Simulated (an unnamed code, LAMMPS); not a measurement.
# Localised basis functions on 33Li2O-67Al2O3 (mol %) with crystalline order left by the classical run (65 atoms)

Wanted: errors and times of a linear-scaling basis for 33Li2O-67Al2O3 (mol %) with crystalline order left by the classical run (65 atoms). A setting counts as converged where the r.m.s. difference of forces stays under 1 % of the r.m.s. force.

Method: Kohn-Sham DFT, PBE, PAW (set soft_2), plane waves, in the unnamed code.

Most raw output is cut from this account.

## 1. The starting structure

The cell holds 65 atoms: 10 Li, 20 Al and 35 O. Its edges and angles: a = 8.274 Å, b = 8.274 Å, c = 8.274 Å, α = 90.0°, β = 90.0°, γ = 90.0°. 65 atoms (10 Li, 20 Al, 35 O) placed at random at 2.94 g/cm³, melted at 4000 K for 10 ps at fixed volume with the Morse and Coulomb pair potential with partial charges (Pedone, Malavasi, Menziani, Cormack and Segre, J. Phys. Chem. B 110, 11780 (2006)). Quenched from 4000 K to 300 K at 50 K/ps and fixed volume, held 10 ps at zero pressure.

Before any run, some limits are plain. The quench rate of 50 K/ps is orders of magnitude faster than experiment, which tends to freeze in extra defects. The network of bonds at the start is that of the classical potential that made the cell, and needn't be the one that DFT or experiment would give. Sampling is at Γ alone, for a cell whose shortest periodic width is 8 Å.

## 2. How the cell was made

A classical potential makes the cell, at a small fraction of what the same run would cost in DFT.

This step: classical MD, Morse and Coulomb pair potential with partial charges (Pedone, Malavasi, Menziani, Cormack and Segre, J. Phys. Chem. B 110, 11780 (2006)) (LAMMPS 22 Jul 2025 - Update 4).

Contents of in.lmp:

```
# melt-quench of Li10Al20O35
units metal
atom_style charge
boundary p p p
region box block 0 8.7067 0 8.7067 0 8.7067
create_box 3 box
mass 1 6.9400   # Li
mass 2 26.9815   # Al
mass 3 15.9990   # O
create_atoms 1 random 10 621927 NULL overlap 1.5 maxtry 2000
create_atoms 2 random 20 621934 NULL overlap 1.5 maxtry 2000
create_atoms 3 random 35 621941 NULL overlap 1.5 maxtry 2000
pair_style hybrid/overlay pedone 5.5 coul/long 8.0
pair_coeff * * coul/long
pair_coeff 1 3 pedone 0.001114 3.429506 2.681360 1   # Li-O
pair_coeff 2 3 pedone 0.361581 1.900442 2.164818 0.9   # Al-O
pair_coeff 3 3 pedone 0.042395 1.379316 3.618701 22   # O-O
set type 1 charge 0.6
set type 2 charge 1.8
set type 3 charge -1.2
kspace_style pppm 1.0e-4
neigh_modify delay 0 every 1 check yes
thermo_style custom step time temp pe press density
thermo_modify norm yes
timestep 0.002
thermo 100
min_style cg
minimize 1e-4 1e-4 200 2000
reset_timestep 0
velocity all create 4000 621928 mom yes dist gaussian
fix lim all nve/limit 0.05
fix lan all langevin 4000 4000 0.2 621929 zero yes
thermo 500
run 1000 post no
# [... 7 lines left out ...]
fix md all nvt temp 4000 300 0.2
run 37000 post no
unfix md
thermo 1666
fix md all npt temp 300 300 0.2 iso 0 0 2
run 5000 post no
unfix md
write_dump all custom glass.dump id type xs ys zs modify sort id
```

Command:

```
lmp -in in.lmp -log none -nocite
```

## 3. Plane-wave single point

This run is the reference for what follows, at a cutoff of 420 eV.

Contents of input.yaml:

```yaml
crystal:
  lattice:
    - [8.27426, 0.0, 0.0]
    - [0.0, 8.27426, 0.0]
    - [0.0, 0.0, 8.27426]
  atoms:
    - { symbol: Li, position: [0.03947, 0.51026, 0.80814] }
    - { symbol: Li, position: [0.81433, 0.65594, 0.69163] }
    - { symbol: Li, position: [0.06877, 0.81274, 0.19299] }
    - { symbol: Li, position: [0.35028, 0.67826, 0.36123] }
    - { symbol: Li, position: [0.84041, 0.99403, 0.0513] }
    - { symbol: Li, position: [0.34494, 0.99562, 0.38388] }
    - { symbol: Li, position: [0.82433, 0.05719, 0.36738] }
    - { symbol: Li, position: [0.56623, 0.49938, 0.86706] }
[... 53 atom lines left out ...]
    - { symbol: O, position: [0.8668, 0.16644, 0.56355] }
    - { symbol: O, position: [0.3123, 0.8165, 0.53436] }
    - { symbol: O, position: [0.08902, 0.31887, 0.02554] }
    - { symbol: O, position: [0.08877, 0.31635, 0.70278] }
kpoints:
  mp_grid: { grid: [1, 1, 1] }
hamiltonian:
  xc: pbe
scf:
  occupations: { method: fermi_dirac, width: 0.05 }
output:
  forces: true
  stress: true
  populations: true
  dos:
    method: { smearing: { sigma: 0.15 } }
    de: 0.1
    projected: { site_lists: { Al: [Al], Li: [Li], O: [O] } }
  eigenvalues: true
  write_density: true
  write_potential: true
  volumetric_format: npy
```

Command:

```
dft run input.yaml --threads 4 --pin off --max-ram 8192MiB --backend cpu --events-out ev --progress --plain --runs-dir out
```

The job ended after 8.9 s (4 threads of Arm Neoverse N1, shared host; peak memory 0.68 GiB; 31 s of CPU time).

Numbers from this run:

* free energy: -32742.7576 eV
* free energy per atom: -503.7347 eV/atom
* SCF cycles: 9
* pressure: 7.281 GPa
* r.m.s. force component: 0.8297 eV/Å
* longest force: 3.429 eV/Å
* Fermi energy: 9.017 eV
* gap (highest filled to lowest empty level): 4.283 eV
* spilling of the projection: 0.008707

The r.m.s. force component of 0.83 eV/Å and the pressure of 7.3 GPa set the scale for the differences below.

## 4. Support functions low

The cell is solved in localised support functions.

This step: Kohn-Sham DFT, PBE, PAW (set soft_2), localised support functions (low) (unnamed code).

input.yaml, the sections that differ from step 3:

```yaml
scf:
  occupations: { method: fermi_dirac, width: 0.05 }
  eigensolver: { kind: { support_functions: { accuracy: low } } }
  max_iter: 150
output:
  forces: true
  eigenvalues: true
# crystal, kpoints, hamiltonian: as in step 3
```

Wall time 1.7 min (4 threads); peak memory 2.2 GiB.

The program notes that the band table was not solved further than the SCF left it and it switched symmetry off.

Keys that differ from the reference: support_functions.accuracy = "low" and scf.max_iter = 150.

Forces differ from the reference by 0.79 meV/Å r.m.s., 0.096 % of their size, well within a tolerance of 1 %; the energy by -4.1 meV/atom. It took 1.7 min and 11 cycles; the reference's time can't be set against it, since the two runs asked for unlike analyses.

## 5. Support functions medium

The cell is solved in localised support functions. Besides, the program derives a nominal cutoff of 464 eV for this run, against the reference's 420.

This step: Kohn-Sham DFT, PBE, PAW (set soft_2), localised support functions (medium) (unnamed code).

input.yaml, the sections that differ from step 4:

```yaml
scf:
  occupations: { method: fermi_dirac, width: 0.05 }
  eigensolver: { kind: { support_functions: { accuracy: medium } } }
  max_iter: 150
# crystal, kpoints, hamiltonian, output: as in step 4
```

Elapsed: 1.9 min, on 4 threads; peak memory 2.2 GiB; 7.2 min of CPU time.

Keys that differ from the reference: support_functions.accuracy = "medium" and scf.max_iter = 150.

Forces differ from the reference by 0.78 meV/Å r.m.s., 0.094 % of their size, well within a tolerance of 1 %; the energy by -4.1 meV/atom. It took 1.9 min and 12 cycles; the reference's time can't be set against it, since the two runs asked for unlike analyses.

## 6. Support functions high

With localised support functions most steps grow linearly with size, though the diagonalisation grows faster unless the density matrix is cut; this run measures error and cost at this size. Besides, the program derives a nominal cutoff of 631 eV for this run, against the reference's 420.

This step: Kohn-Sham DFT, PBE, PAW (set soft_2), localised support functions (high) (unnamed code).

input.yaml, the sections that differ from step 5:

```yaml
scf:
  occupations: { method: fermi_dirac, width: 0.05 }
  eigensolver: { kind: { support_functions: { accuracy: high } } }
  max_iter: 150
# crystal, kpoints, hamiltonian, output: as in step 5
```

The job ended after 13 min (4 threads; peak memory 6.3 GiB; 52 min of CPU time).

Keys that differ from the reference: support_functions.accuracy = "high" and scf.max_iter = 150.

Forces differ from the reference by 0.75 meV/Å r.m.s., 0.091 % of their size, well within a tolerance of 1 %; the energy by -4.2 meV/atom. It took 13 min and 20 cycles; the reference's time can't be set against it, since the two runs asked for unlike analyses.

## 7. Support functions medium, radius 2.8 Å

The radius confines each support function; a larger one gives more freedom and more work per atom.

This step: Kohn-Sham DFT, PBE, PAW (set soft_2), localised support functions (medium) (unnamed code).

input.yaml, the sections that differ from step 6:

```yaml
scf:
  occupations: { method: fermi_dirac, width: 0.05 }
  eigensolver: { kind: { support_functions: { accuracy: medium, radius: 2.8 } } }
  max_iter: 150
# crystal, kpoints, hamiltonian, output: as in step 6
```

It took 7 s on 4 threads; peak memory 0.21 GiB.

The program refuses radii under 3.13 Å for these atoms at this level.

## 8. Support functions medium, radius 3.19 Å

The radius confines each support function; a larger one gives more freedom and more work per atom. Besides, the program derives a nominal cutoff of 464 eV for this run, against the reference's 420.

input.yaml, the sections that differ from step 7:

```yaml
scf:
  occupations: { method: fermi_dirac, width: 0.05 }
  eigensolver: { kind: { support_functions: { accuracy: medium, radius: 3.19 } } }
  max_iter: 150
# crystal, kpoints, hamiltonian, output: as in step 7
```

Elapsed: 1.7 min, on 4 threads; peak memory 2 GiB; 6.6 min of CPU time.

Keys that differ from the reference: support_functions.accuracy = "medium", support_functions.radius = 3.19 and scf.max_iter = 150.

Forces differ from the reference by 0.79 meV/Å r.m.s., 0.095 % of their size, well within a tolerance of 1 %; the energy by -4.1 meV/atom. It took 1.7 min and 12 cycles; the reference's time can't be set against it, since the two runs asked for unlike analyses.

## 9. Support functions medium, radius 3.42 Å

input.yaml, the sections that differ from step 8:

```yaml
scf:
  occupations: { method: fermi_dirac, width: 0.05 }
  eigensolver: { kind: { support_functions: { accuracy: medium, radius: 3.42 } } }
  max_iter: 150
# crystal, kpoints, hamiltonian, output: as in step 8
```

Run time: 2.1 min. Hardware: 4 threads; peak memory 2.4 GiB.

Keys that differ from the reference: support_functions.accuracy = "medium", support_functions.radius = 3.42 and scf.max_iter = 150.

Forces differ from the reference by 0.78 meV/Å r.m.s., 0.094 % of their size, well within a tolerance of 1 %; the energy by -4.1 meV/atom. It took 2.1 min and 12 cycles; the reference's time can't be set against it, since the two runs asked for unlike analyses.

## 10. Support functions medium, radius 3.62 Å

input.yaml, the sections that differ from step 9:

```yaml
scf:
  occupations: { method: fermi_dirac, width: 0.05 }
  eigensolver: { kind: { support_functions: { accuracy: medium, radius: 3.62 } } }
  max_iter: 150
# crystal, kpoints, hamiltonian, output: as in step 9
```

Run time: 2.5 min. Hardware: 4 threads; peak memory 2.6 GiB.

Keys that differ from the reference: support_functions.accuracy = "medium", support_functions.radius = 3.62 and scf.max_iter = 150.

Forces differ from the reference by 0.78 meV/Å r.m.s., 0.094 % of their size, well within a tolerance of 1 %; the energy by -4.1 meV/atom. It took 2.5 min and 12 cycles; the reference's time can't be set against it, since the two runs asked for unlike analyses.

## 11. Support functions medium, radius 3.95 Å

input.yaml, the sections that differ from step 10:

```yaml
scf:
  occupations: { method: fermi_dirac, width: 0.05 }
  eigensolver: { kind: { support_functions: { accuracy: medium, radius: 3.95 } } }
  max_iter: 150
# crystal, kpoints, hamiltonian, output: as in step 10
```

Run time: 3.4 min. Hardware: 4 threads; peak memory 3.1 GiB; 13 min of CPU time.

Keys that differ from the reference: support_functions.accuracy = "medium", support_functions.radius = 3.95 and scf.max_iter = 150.

Forces differ from the reference by 0.78 meV/Å r.m.s., 0.094 % of their size, well within a tolerance of 1 %; the energy by -4.1 meV/atom. It took 3.4 min and 12 cycles; the reference's time can't be set against it, since the two runs asked for unlike analyses.

## 12. A changed input

The input is spoilt on purpose; the run shows how that looks.

This step: Kohn-Sham DFT, PBE, PAW (set soft_2), plane waves (unnamed code).

Contents of input.yaml:

```yaml
crystal:
  lattice:
    - [8.27426, 0.0, 0.0]
    - [0.0, 8.27426, 0.0]
    - [0.0, 0.0, 8.27426]
  atoms:
    - { symbol: Li, position: [0.03947, 0.51026, 0.80814], spin: 2.0 }
    - { symbol: Li, position: [0.81433, 0.65594, 0.69163] }
    - { symbol: Li, position: [0.06877, 0.81274, 0.19299] }
    - { symbol: Li, position: [0.35028, 0.67826, 0.36123] }
    - { symbol: Li, position: [0.84041, 0.99403, 0.0513] }
    - { symbol: Li, position: [0.34494, 0.99562, 0.38388] }
    - { symbol: Li, position: [0.82433, 0.05719, 0.36738] }
    - { symbol: Li, position: [0.56623, 0.49938, 0.86706] }
[... 53 atom lines left out ...]
    - { symbol: O, position: [0.8668, 0.16644, 0.56355] }
    - { symbol: O, position: [0.3123, 0.8165, 0.53436] }
    - { symbol: O, position: [0.08902, 0.31887, 0.02554] }
    - { symbol: O, position: [0.08877, 0.31635, 0.70278] }
kpoints:
  mp_grid: { grid: [1, 1, 1] }
hamiltonian:
  xc: pbe
scf:
  occupations: { method: fermi_dirac, width: 0.05 }
  max_iter: 100
output:
  forces: true
```

The job ended after 0.04 s (4 threads; peak memory 0.031 GiB).

The run ended with an error.

The program's message: “Error: inconsistent input (magnetization.spin_polarized): false but per-atom `spin:`, `per_species`, `initial_magnetization`, `magnetic_field`, or `spin_locking` is set”

The fault in the input: a moment without spin polarisation (crystal.atoms[0].spin = 2.0). The fix is to switch spin polarisation on, or take the moment out.

## 13. With basis.ecutrho_ratio = 9

Changed here: basis.ecutrho_ratio = 9.

Contents of input.yaml:

```yaml
crystal:
  lattice:
    - [8.27426, 0.0, 0.0]
    - [0.0, 8.27426, 0.0]
    - [0.0, 0.0, 8.27426]
  atoms:
    [... the 65 atom lines of step 3 ...]
kpoints:
  mp_grid: { grid: [1, 1, 1] }
hamiltonian:
  xc: pbe
scf:
  occupations: { method: fermi_dirac, width: 0.05 }
output:
  forces: true
  stress: true
  populations: true
  dos:
    method: { smearing: { sigma: 0.08 } }
    de: 0.1
    projected: { site_lists: { Al: [Al], Li: [Li], O: [O] } }
  eigenvalues: true
basis:
  ecutrho_ratio: 9
```

Wall time 11 s (4 threads); peak memory 1.1 GiB.

Forces differ from the reference by 0.008 meV/Å r.m.s., 9.0e-4 % of their size, well within a tolerance of 1 %.

## 14. All settings compared

Differences are against the plane-wave reference (Kohn-Sham DFT, PBE, PAW (set soft_2), plane waves), whose r.m.s. force component is 0.830 eV/Å. Energies are set beside the reference only for runs with its functional, potentials and electron count. Times are for 4 threads of Arm Neoverse N1, shared host. The reference's time includes the DOS, the stress and grids, which some other runs skip.

```tsv
run	Δ force, r.m.s. (meV/Å)	share of r.m.s. force (%)	Δ energy (meV/atom)	Δ pressure (GPa)	Δ gap (eV)	cycles	time	host memory (GiB)
reference	-	-	-	-	-	9	8.9 s	0.68
support functions low	0.792	0.0955	-4.06	-	-0.001	11	1.7 min	2.2
support functions medium	0.778	0.0938	-4.06	-	-1.0e-4	12	1.9 min	2.2
support functions high	0.753	0.0907	-4.16	-	7.0e-4	20	13 min	6.3
support functions medium, radius 3.19 Å	0.785	0.0946	-4.06	-	0	12	1.7 min	2.0
support functions medium, radius 3.42 Å	0.777	0.0937	-4.06	-	-1.0e-4	12	2.1 min	2.4
support functions medium, radius 3.62 Å	0.777	0.0937	-4.06	-	0	12	2.5 min	2.6
support functions medium, radius 3.95 Å	0.78	0.094	-4.06	-	0	12	3.4 min	3.1
basis.ecutrho_ratio = 9	0.008	9.0e-4	-0.0032	1.0e-4	0	9	11 s	1.1
```

(Continued in part 2 of 2.)

[Logs are printed without paths, hosts, clocks, repeated set-up lines and the standing remarks that a program may print on its own settings, such as how far it seeks lower states.]

[Hosts, paths, dates, database ids (printed as entryN), source tags and the programs' standing remarks are cut or masked in the printed files.]
